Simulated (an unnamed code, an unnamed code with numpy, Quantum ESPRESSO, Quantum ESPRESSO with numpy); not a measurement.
## AlP: band edges in two programs

Wanted: the same band-edge quantities of AlP from two programs at one cell.

Calculated with Quantum ESPRESSO 7.5 and the unnamed code; DFT LDA, scalar-relativistic, plane waves, PseudoDojo norm-conserving pseudopotentials.

Most raw output is cut from this account.

## 1. Starting point

It takes space group P6_3mc (No. 186, hexagonal). The conventional cell has a = 3.830 Å, b = 3.830 Å, c = 6.290 Å, α = 90.00°, β = 90.00°, γ = 120.00°. Al has 4 P at 2.35 to 2.36 Å nearest. Nearest to P lie 4 Al at 2.35 to 2.36 Å. Farther neighbours are not listed.

As a file:

```cif
data_structure
_symmetry_space_group_name_H-M 'P6_3mc'
_symmetry_Int_Tables_number 186
_cell_length_a 3.8297
_cell_length_b 3.8297
_cell_length_c 6.2898
_cell_angle_alpha 90.000
_cell_angle_beta 90.000
_cell_angle_gamma 120.000
_cell_volume 79.89
loop_
_atom_site_label
_atom_site_type_symbol
_atom_site_symmetry_multiplicity
_atom_site_Wyckoff_symbol
_atom_site_fract_x
_atom_site_fract_y
_atom_site_fract_z
_atom_site_occupancy
Al1 Al 2 b 0.33333 0.66667 0.00013 1
P1 P 2 b 0.33333 0.66667 0.37487 1
```

## 2. Ground state, Quantum ESPRESSO

The self-consistent density of the unstrained cell, on which its band runs build.

scf.in

```
&control
   calculation = 'scf'
   prefix = 'x'
   outdir = './tmp'
   pseudo_dir = './pseudo'
   tprnfor = .true.
   tstress = .true.
/
&system
   ibrav = 0
   nat = 4
   ntyp = 2
   ecutwfc = 48.0
   occupations = 'fixed'
   nbnd = 10
/
&electrons
   conv_thr = 1.0d-12
   mixing_beta = 0.7
   electron_maxstep = 100
/
ATOMIC_SPECIES
 Al     26.9815  Al.upf
 P      30.9738  P.upf
CELL_PARAMETERS angstrom
     3.829680231    0.000000000    0.000000000
    -1.914840115    3.316600368    0.000000000
     0.000000000    0.000000000    6.289820807
ATOMIC_POSITIONS crystal
 Al     0.333333333   0.666666667   0.000130265
 Al     0.666666667   0.333333333   0.500130265
 P      0.333333333   0.666666667   0.374869735
 P      0.666666667   0.333333333   0.874869735
K_POINTS automatic
 9 9 4 0 0 0
```

Run with:

```console
> OMP_NUM_THREADS=1 mpirun -n 4 pw.x -nk 4 -in scf.in > scf.out
```

This step gave:

* free energy: -509.5062 eV
* energy per atom: -127.3766 eV
* volume per atom: 19.97 Å³
* pressure: -0.001667 GPa
* gap on the ground-state mesh: 1.830 eV

At this level the gap is 1.83 eV on the k-mesh of the self-consistent run, which can miss the band edges.

## 3. Bands over the whole zone, Quantum ESPRESSO

A mesh of 18×18×10 points at fixed density shows where the extrema lie and feeds the interpolation.

nscf.in, as its differences from scf.in of step 2:

```diff
@@ -1,3 +1,4 @@
 &control
-   calculation = 'scf'
+  verbosity = 'high'
+   calculation = 'nscf'
    prefix = 'x'
@@ -5,6 +6,5 @@
    pseudo_dir = './pseudo'
-   tprnfor = .true.
-   tstress = .true.
 /
 &system
+  nbnd = 18
    ibrav = 0
@@ -14,5 +14,6 @@
    occupations = 'fixed'
-   nbnd = 10
 /
 &electrons
+  diago_full_acc = .true.
+  diago_thr_init = 1.0d-9
    conv_thr = 1.0d-12
@@ -34,2 +35,2 @@
 K_POINTS automatic
- 9 9 4 0 0 0
+ 18 18 10 0 0 0
```

Run with:

```console
> OMP_NUM_THREADS=1 mpirun -n 4 pw.x -nk 4 -in nscf.in > nscf.out
```

Numbers from this step:

* gap on the band mesh: 1.789 eV

## 4. Effective masses, Quantum ESPRESSO

The curvature is taken from levels at small steps around each extremum, in 13 directions and at two step lengths.

bands.in, as its differences from nscf.in of step 3:

```diff
@@ -2,3 +2,3 @@
   verbosity = 'high'
-   calculation = 'nscf'
+   calculation = 'bands'
    prefix = 'x'
@@ -34,3 +34,12 @@
  P      0.666666667   0.333333333   0.874869735
-K_POINTS automatic
- 18 18 10 0 0 0
+K_POINTS crystal
+ 212
+   0.000000000 -0.500000000  0.000000000 1
+   0.024380502 -0.512190251  0.000000000 1
+   0.000000000 -0.478885866  0.000000000 1
+   0.000000000 -0.500000000  0.040042243 1
+   0.017239618 -0.493689862  0.000000000 1
+   0.017239618 -0.523549756  0.000000000 1
+   0.017239618 -0.508619809  0.028314141 1
+   0.017239618 -0.508619809 -0.028314141 1
+      [... 204 more points cut here ...]
```

Run with:

```console
> OMP_NUM_THREADS=1 mpirun -n 4 pw.x -nk 4 -in bands.in > bands.out
```

Numbers from this step:

| Quantity | Value |
| --- | --- |
| gap | 1.789 eV |
| least direct gap at the extrema | 2.347 eV |

Principal masses from central differences at 0.008 and 0.03 1/Å; none where several bands meet, where no mass tensor could be fitted or where the gap at the point is too small for a parabola; 0.04 and 0.08 1/Å away from Γ, extrapolated to zero step, since the plane-wave count jumps with k; further search points (duplicates, points on the flank of a listed extremum, points without a mass tensor) are left out. Band extrema:

| band | point | k1 | k2 | k3 | valleys in the zone | degeneracy | E - E_VBM (eV) | direct gap there (eV) | m1 (m_e) | m2 (m_e) | m3 (m_e) | DOS mass of one valley (m_e) | conductivity mass (m_e) | non-parabolicity (1/eV) |
| --- | --- | --- | --- | --- | --- | --- | --- | --- | --- | --- | --- | --- | --- | --- |
| conduction | M | 0 | 0.5 | 0 | 3 | 1 | 1.789 | 2.665 | 0.131 | 1.02 | 1.02 | 0.515 | 0.314 | - |
| conduction | K | 0.3333 | 0.3333 | 0 | 2 | 1 | 2.035 | 4.569 | 0.276 | 0.468 | 0.468 | 0.392 | 0.38 | - |
| valence | Γ | 0 | 0 | 0 | 1 | 2 | 0 | 2.347 | - | - | - | - | - | - |

Cartesian directions of the cell. Directional masses, by row:

| band | point | branch from the edge | offset from the edge (eV) | m along 100 (m_e) | m along 010 (m_e) | m along 001 (m_e) | m along 110 (m_e) | m along 101 (m_e) | m along 011 (m_e) | m along 111 (m_e) |
| --- | --- | --- | --- | --- | --- | --- | --- | --- | --- | --- |
| conduction | M | 1 | 0 | 0.131 | 1.02 | 1.02 | 0.233 | 0.233 | 1.02 | 0.313 |
| conduction | K | 1 | 0 | 0.468 | 0.468 | 0.276 | 0.468 | 0.347 | 0.347 | 0.38 |
| valence | Γ | 1 | 0 | 1.64 | 1.67 | 1.31 | 1.66 | 1.46 | 1.46 | 1.52 |
| valence | Γ | 2 | 0 | 0.181 | 0.181 | 1.31 | 0.181 | 0.319 | 0.319 | 0.254 |

The refined gap is 1.789 eV, 41 meV under the value on the ground-state mesh, which misses an extremum.

## 5. Transport from the interpolated bands, Quantum ESPRESSO

The bands are interpolated by star functions and summed on a fine mesh. With rigid bands and one relaxation time τ, the Seebeck coefficient is free of τ and the conductivities scale with it.

This step: DFT LDA, scalar-relativistic, plane waves, PseudoDojo norm-conserving pseudopotentials (Quantum ESPRESSO with numpy post-processing).

Numbers from this step:

- hole density-of-states mass at 300 K: 1.59 m_e, all valleys
- electron density-of-states mass at 300 K: 1.23 m_e, all valleys; rough where light
- gap used: 1.789 eV

Mean of the diagonal. Seebeck coefficient against n-type doping:

| n-type doping (cm^-3) | 300 K (μV/K) | 600 K (μV/K) | 900 K (μV/K) |
| --- | --- | --- | --- |
| 1.0e17 | -724 | -846 | -911 |
| 1.0e18 | -526 | -647 | -713 |
| 3.0e18 | -432 | -553 | -618 |
| 1.0e19 | -330 | -450 | -515 |
| 3.0e19 | -241 | -358 | -421 |
| 1.0e20 | -158 | -261 | -321 |
| 3.0e20 | -109 | -183 | -233 |
| 1.0e21 | -59.8 | -108 | -147 |

Mean of the diagonal. The Seebeck coefficient by p-type doping:

| p-type doping (cm^-3) | 300 K (μV/K) | 600 K (μV/K) | 900 K (μV/K) |
| --- | --- | --- | --- |
| 1.0e17 | 746 | 849 | 906 |
| 1.0e18 | 548 | 650 | 712 |
| 3.0e18 | 454 | 556 | 617 |
| 1.0e19 | 351 | 453 | 514 |
| 3.0e19 | 260 | 360 | 420 |
| 1.0e20 | 168 | 261 | 319 |
| 3.0e20 | 103 | 180 | 231 |
| 1.0e21 | 58.4 | 107 | 145 |

Settings: bands on 18×18×10 points, 1430 star functions (5 a point), sums on 108×108×55; no shift of the gap.

The thermal density-of-states mass of electrons, 1.2 mₑ, differs from 1.1 mₑ from the curvature and the valley count: higher valleys or non-parabolic bands add states within kT.

## 6. Deformation potentials, Quantum ESPRESSO

Levels of different cells share no zero. Differences between bands need none; single edges are taken against the potential at the nuclei.

Numbers from this step:

```
modulus for uniform scaling (Voigt)     : 89.8 GPa
conduction volume potential             : 2.36 eV, from the electrostatic potential at the nuclei
valence volume potential                : 1.413 eV, from the electrostatic potential at the nuclei
longitudinal constants                  : 158.4, 158.4, 178.6 GPa, along x, y and z of the run's Cartesian frame, ions relaxed
effective acoustic potentials           : 6.35, 3.59 eV, electrons and holes, as the scattering model takes them: the volume part, with a shear part where a uniaxial potential or b and d were obtained; below cubic symmetry the r.m.s. over the strain directions that were run, each counted once
bulk modulus                            : 89.8 GPa
volume deformation potential of the gap : 0.947 eV, dE_gap/dlnV
pressure coefficient of the gap         : -10.4 meV/GPa
```

Central differences at +-0.01; hydro per unit volume strain; mean over a degenerate set; potential at the nuclei: smooth potential under a Gaussian of 0.2 Å, mean over atoms; neither reference gives absolute potentials. Deformation, by row:

| strain | band | point | kx (Å⁻¹) | ky (Å⁻¹) | kz (Å⁻¹) | dE/d(strain), from the electrostatic potential at the nuclei (eV) | the same from the deepest semicore band (eV) | lowest branch less the mean (eV) | highest branch less the mean (eV) |
| --- | --- | --- | --- | --- | --- | --- | --- | --- | --- |
| hydro | conduction | M | -0.82 | 0.474 | 0 | 2.36 | - | - | - |
| hydro | conduction | (0,-0.5,0.37) | -0.82 | 0.474 | -0.37 | 1.162 | - | - | - |
| hydro | conduction | K | 0.547 | -0.947 | 0 | 4.032 | - | - | - |
| hydro | valence | Γ | 0 | 0 | 0 | 1.413 | - | 0 | 0 |
| xx | conduction | M | -0.82 | 0.474 | 0 | 3.571 | - | - | - |
| xx | conduction | M | 0 | -0.947 | 0 | -7.498 | - | - | - |
| xx | conduction | (0,-0.5,0.37) | -0.82 | 0.474 | -0.37 | 3.873 | - | - | - |
| xx | conduction | (0,-0.5,0.37) | 0 | -0.947 | -0.37 | 0.301 | - | - | - |
| xx | conduction | K | 0.547 | -0.947 | 0 | 5.545 | - | - | - |
| xx | valence | Γ | 0 | 0 | 0 | 0.142 | - | -3.214 | 3.214 |
| zz | conduction | M | -0.82 | 0.474 | 0 | 7.302 | - | - | - |
| zz | conduction | (0,-0.5,0.37) | -0.82 | 0.474 | -0.37 | -1.861 | - | - | - |
| zz | conduction | K | 0.547 | -0.947 | 0 | 1.044 | - | - | - |
| zz | valence | Γ | 0 | 0 | 0 | 3.925 | - | 0 | 0 |

One per cent more volume, by uniform scaling, moves the gap of 1.79 eV by +9 meV.

## 7. Zone-centre phonons and dielectric response, Quantum ESPRESSO

Polar scattering is set by the two dielectric constants and the longitudinal optical modes, which linear response at the zone centre gives.

This step: DFT LDA, scalar-relativistic, plane waves, PseudoDojo norm-conserving pseudopotentials (Quantum ESPRESSO 7.5).

ph.in

```
phonons
&inputph
   prefix = 'x'
   outdir = './tmp'
   fildyn = 'g.dyn'
   tr2_ph = 1.0d-16
   epsil = .true.
/
0.000000000 0.000000000 0.000000000
```

scf.in is that of step 2.

Run with:

```console
> OMP_NUM_THREADS=1 mpirun -n 4 ph.x -nk 4 -in ph.in > ph.out
```

ε∞:

```
8.39 0.00 0.00
0.00 8.39 0.00
0.00 0.00 8.55
```

Born charge (rows field, columns displacement), before the sum rule (e), principal values of the symmetric part by kind of site:

| atom | atoms with these values | low | middle | high | mean |
| --- | --- | --- | --- | --- | --- |
| Al1 | 2 | 2.14 | 2.14 | 2.32 | 2.20 |
| P3 | 2 | -2.30 | -2.16 | -2.16 | -2.21 |

In full for P3:

```
-2.16  0.00  0.00
 0.00 -2.16  0.00
 0.00  0.00 -2.30
```

Normalised displacements of the dynamical-matrix file; no sum rule. Modes at Γ, with each element's share of the kinetic energy:

| mode | frequency (cm⁻¹) | symmetry | Al % | P % |
| --- | --- | --- | --- | --- |
| 1 | -0.5 | A_1 I+R | 47 | 53 |
| 2 | 0.9 | E_1 I+R | 47 | 53 |
| 3 | 0.9 | E_1 I+R | 47 | 53 |
| 4 | 100.2 | E_2 R | 47 | 53 |
| 5 | 100.2 | E_2 R | 47 | 53 |
| 6 | 335.8 | B_1 | 32 | 68 |
| 7 | 399.5 | B_1 | 68 | 32 |
| 8 | 425.6 | E_2 R | 53 | 47 |
| 9 | 425.6 | E_2 R | 53 | 47 |
| 10 | 434.0 | A_1 I+R | 53 | 47 |
| 11 | 439.7 | E_1 I+R | 53 | 47 |
| 12 | 439.7 | E_1 I+R | 53 | 47 |

Displacements in mode 5 (100.2 cm⁻¹), the largest set to 1:
```
Al1 -0.47  1.00  0.00
Al2  0.47 -1.00  0.00
P3   0.46 -0.99  0.00
P4  -0.46  0.99  0.00
```

Displacements in mode 10 (434.0 cm⁻¹), the largest set to 1:
```
Al1  0.00  0.00 -1.00
Al2  0.00  0.00 -1.00
P3   0.00  0.00  0.87
P4   0.00  0.00  0.87
```

The principal values of the ε∞ are 8.39, 8.39 and 8.55. Mean Born charge (rows field, columns displacement), before the sum rule: Al1 2.20, P3 -2.21 e.

## 8. Modes, infrared intensities and the static constant, Quantum ESPRESSO

The dynamical matrix is diagonalised with the sum rule, and the modes' dipoles give the ionic part of the static constant.

dynmat.in

```
&input
   fildyn = 'g.dyn'
   asr = 'simple'
   fileig = 'dynmat.eig'
   lperm = .true.
/
```

Run with:

```console
> dynmat.x -in dynmat.in > dynmat.out
```

Unit eigenvectors of the mass-weighted matrix after the sum rule; no LO-TO term. The modes at Γ (shares of kinetic energy by element, %):

| mode | frequency (cm⁻¹) | symmetry | Al % | P % |
| --- | --- | --- | --- | --- |
| 1 | 0.0 | A_1 I+R | 47 | 53 |
| 2 | 0.0 | E_1 I+R | 47 | 53 |
| 3 | 0.0 | E_1 I+R | 47 | 53 |
| 4 | 100.2 | E_2 R | 47 | 53 |
| 5 | 100.2 | E_2 R | 47 | 53 |
| 6 | 335.8 | B_1 | 32 | 68 |
| 7 | 399.6 | B_1 | 68 | 32 |
| 8 | 425.6 | E_2 R | 53 | 47 |
| 9 | 425.6 | E_2 R | 53 | 47 |
| 10 | 434.0 | A_1 I+R | 53 | 47 |
| 11 | 439.7 | E_1 I+R | 53 | 47 |
| 12 | 439.7 | E_1 I+R | 53 | 47 |

Each mode apart, no LO-TO term. Lines of the infrared spectrum (strongest = 100):

| position (cm⁻¹) | lines merged | label | IR intensity, relative |
| --- | --- | --- | --- |
| 100 | 2 | E_2 R | 0.0 |
| 336 | 1 | B_1 | 0.0 |
| 400 | 1 | B_1 | 0.0 |
| 426 | 2 | E_2 R | 0.0 |
| 434 | 1 | A_1 I+R | 58 |
| 440 | 2 | E_1 I+R | 100 |

ε₀ (ions relaxed, fixed cell):

```
10.43  0.00  0.00
 0.00 10.43  0.00
 0.00  0.00 10.97
```

The highest mode in this list at Γ, 439.7 cm⁻¹, has its largest share on Al (53 % of the kinetic energy). The infrared spectrum is led by the line at 440 cm⁻¹ (E_1 I+R), followed by 434 (A_1 I+R).

## 9. Bands over the whole zone, the unnamed code

This step: DFT LDA, scalar-relativistic, plane waves, PseudoDojo norm-conserving pseudopotentials (unnamed code).

input.yaml

```yaml
crystal:
  lattice:
    - [3.8296802308, -3.0e-10, 0.0]
    - [-1.9148401151, 3.3166003684, 0.0]
    - [0.0, 0.0, 6.289820807]
  atoms:
    - { symbol: Al, position: [0.3333333333, 0.6666666667, 0.000130265] }
    - { symbol: Al, position: [0.6666666667, 0.3333333333, 0.500130265] }
    - { symbol: P, position: [0.3333333333, 0.6666666667, 0.374869735] }
    - { symbol: P, position: [0.6666666667, 0.3333333333, 0.874869735] }
kpoints:
  mp_grid: { grid: [9, 9, 4] }
  band_path:
    path:
      - [[0.0, 0.0, 0.0], [0.5, 0.0, 0.0], [0.33333333, 0.33333333, 0.0], [0.0, 0.0, 0.0], [0.0, 0.0, 0.5], [0.5, 0.0, 0.5], [0.33333333, 0.33333333, 0.5], [0.0, 0.0, 0.5]]
      - [[0.5, 0.0, 0.5], [0.5, 0.0, 0.0]]
      - [[0.33333333, 0.33333333, 0.5], [0.33333333, 0.33333333, 0.0]]
    npoints: 8
hamiltonian:
  xc: lda
  pseudopotentials: { kind: nc, accuracy: standard }
scf:
  occupations: { method: gaussian, width: 0.01 }
  n_extra_bands: 10
output:
  eigenvalues: true
  boltztrap: { nscf_kmesh: [18, 18, 10] }
basis:
  ecutwfc: 653.07
checkpoint:
  read: start.run
  write: ck
  compress: false
  write_wavefunctions: false
  write_every: 100000
```

Run with:

```console
> dft run input.yaml --threads 4 --pin off --max-ram 9216MiB --backend cpu --events-out ev --progress --plain --runs-dir out
```

The job ended after 14 s (4 threads; peak memory 0.53 GiB; 56 s of CPU time).

This step gave:

```
free energy                         : -509.5056 eV
energy per atom                     : -127.3764 eV
direct gap on the ground-state mesh : 2.347 eV
```

Electronic bands along the path, in eV, zero at the Fermi level of the run; v1 is the highest filled band, c1 the lowest empty one:

| point | v4 | v3 | v2 | v1 | c1 | c2 | c3 | c4 |
| --- | --- | --- | --- | --- | --- | --- | --- | --- |
| Γ | -1.87 | -1.04 | -0.92 | -0.92 | 1.43 | 2.34 | 3.26 | 3.26 |
| halfway | -3.43 | -2.65 | -1.68 | -1.38 | 1.62 | 3.16 | 3.47 | 4.03 |
| M | -4.55 | -3.17 | -3.05 | -1.79 | 0.87 | 2.36 | 3.01 | 3.74 |
| halfway | -4.55 | -3.95 | -3.14 | -2.71 | 1.70 | 2.54 | 4.21 | 4.43 |
| K | -5.18 | -3.62 | -3.62 | -3.45 | 1.12 | 5.17 | 5.22 | 5.22 |
| halfway | -3.99 | -3.10 | -1.95 | -1.83 | 2.71 | 3.03 | 3.62 | 3.78 |
| Γ | -1.87 | -1.04 | -0.92 | -0.92 | 1.43 | 2.34 | 3.26 | 3.26 |
| halfway | -1.75 | -1.75 | -1.08 | -1.08 | 1.65 | 2.98 | 3.37 | 3.37 |
| A | -1.44 | -1.44 | -1.44 | -1.44 | 2.26 | 2.26 | 3.78 | 3.78 |
| halfway | -2.94 | -2.94 | -2.11 | -2.11 | 2.02 | 2.02 | 3.82 | 3.82 |
| L | -2.62 | -2.62 | -2.60 | -2.60 | 1.27 | 1.27 | 2.26 | 2.26 |
| halfway | -3.75 | -3.75 | -2.31 | -2.31 | 1.86 | 1.86 | 3.29 | 3.29 |
| H | -4.51 | -4.51 | -2.19 | -2.19 | 2.10 | 2.10 | 3.68 | 3.68 |
| halfway | -2.95 | -2.95 | -2.64 | -2.64 | 2.66 | 2.66 | 3.98 | 3.98 |
| A | -1.44 | -1.44 | -1.44 | -1.44 | 2.26 | 2.26 | 3.78 | 3.78 |
| jump to L | -2.62 | -2.62 | -2.60 | -2.60 | 1.27 | 1.27 | 2.26 | 2.26 |
| halfway | -3.83 | -3.01 | -2.51 | -2.07 | 1.10 | 1.28 | 3.08 | 3.71 |
| M | -4.55 | -3.17 | -3.05 | -1.79 | 0.87 | 2.36 | 3.01 | 3.74 |
| jump to H | -4.51 | -4.51 | -2.19 | -2.19 | 2.10 | 2.10 | 3.68 | 3.68 |
| halfway | -5.00 | -3.83 | -2.91 | -2.91 | 1.90 | 3.26 | 3.26 | 5.06 |
| K | -5.18 | -3.62 | -3.62 | -3.45 | 1.12 | 5.17 | 5.22 | 5.22 |

The path shows an indirect gap of 1.79 eV (valence top at Γ, conduction bottom at M). The least direct gap is 2.35 eV.

## 10. Effective masses, the unnamed code

input.yaml, the sections that differ from step 9:

```yaml
kpoints:
  mp_grid: { grid: [9, 9, 4] }
output:
  eigenvalues: true
  eigenstates:
    kpoints:
      - [0.0, -0.5, 0.0]
      - [0.0048761, -0.50243805, 0.0]
      - [0.0, -0.495777173, 0.0]
      - [0.0, -0.5, 0.008008449]
      - [0.003447924, -0.498737972, 0.0]
      - [0.003447924, -0.504709951, 0.0]
      - [0.003447924, -0.501723962, 0.005662828]
      - [0.003447924, -0.501723962, -0.005662828]
      [... 204 more points cut here ...]
# crystal, hamiltonian, scf, basis, checkpoint: as in step 9
```

The job ended after 13 s (4 threads; peak memory 0.52 GiB).

Principal masses from central differences at 0.008 and 0.03 1/Å; none where several bands meet, where no mass tensor could be fitted or where the gap at the point is too small for a parabola; further search points (duplicates, points on the flank of a listed extremum, points without a mass tensor) are left out. Band extrema:

| band | point | k1 | k2 | k3 | valleys in the zone | degeneracy | E - E_VBM (eV) | direct gap there (eV) | m1 (m_e) | m2 (m_e) | m3 (m_e) | DOS mass of one valley (m_e) | conductivity mass (m_e) | non-parabolicity (1/eV) |
| --- | --- | --- | --- | --- | --- | --- | --- | --- | --- | --- | --- | --- | --- | --- |
| conduction | M | 0 | -0.5 | 0 | 3 | 1 | 1.789 | 2.665 | 0.131 | 1.02 | 1.02 | 0.515 | 0.313 | - |
| conduction | K | 0.3333 | 0.3333 | 0 | 2 | 1 | 2.035 | 4.569 | 0.276 | 0.468 | 0.468 | 0.392 | 0.38 | - |
| valence | Γ | 0 | 0 | 0 | 1 | 2 | 0 | 2.347 | - | - | - | - | - | - |

Cartesian directions of the cell. Directional masses, by row:

| band | point | branch from the edge | offset from the edge (eV) | m along 100 (m_e) | m along 010 (m_e) | m along 001 (m_e) | m along 110 (m_e) | m along 101 (m_e) | m along 011 (m_e) | m along 111 (m_e) |
| --- | --- | --- | --- | --- | --- | --- | --- | --- | --- | --- |
| conduction | M | 1 | 0 | 0.131 | 1.02 | 1.02 | 0.233 | 0.233 | 1.02 | 0.313 |
| conduction | K | 1 | 0 | 0.468 | 0.468 | 0.276 | 0.468 | 0.347 | 0.347 | 0.38 |
| valence | Γ | 1 | 0 | 1.64 | 1.67 | 1.31 | 1.66 | 1.46 | 1.46 | 1.52 |
| valence | Γ | 2 | 0 | 0.181 | 0.181 | 1.31 | 0.181 | 0.319 | 0.319 | 0.254 |

The refined gap is 1.789 eV, 41 meV under the value on the ground-state mesh, which misses an extremum.

## 11. Transport from the interpolated bands, the unnamed code

This step: DFT LDA, scalar-relativistic, plane waves, PseudoDojo norm-conserving pseudopotentials (unnamed code with numpy post-processing).

Mean of the diagonal. Table of Seebeck coefficient by n-type doping:

(Unchanged from step 5.)

[end of part 1 of 2]

[Launcher and loader lines and one remark on files are left out of these logs.]

[Logs are printed without paths, hosts, clocks, repeated set-up lines and the standing remarks that a program may print on its own settings, such as how far it seeks lower states.]

[Hosts, paths, dates, database ids (printed as entryN), source tags and the programs' standing remarks are cut or masked in the printed files.]
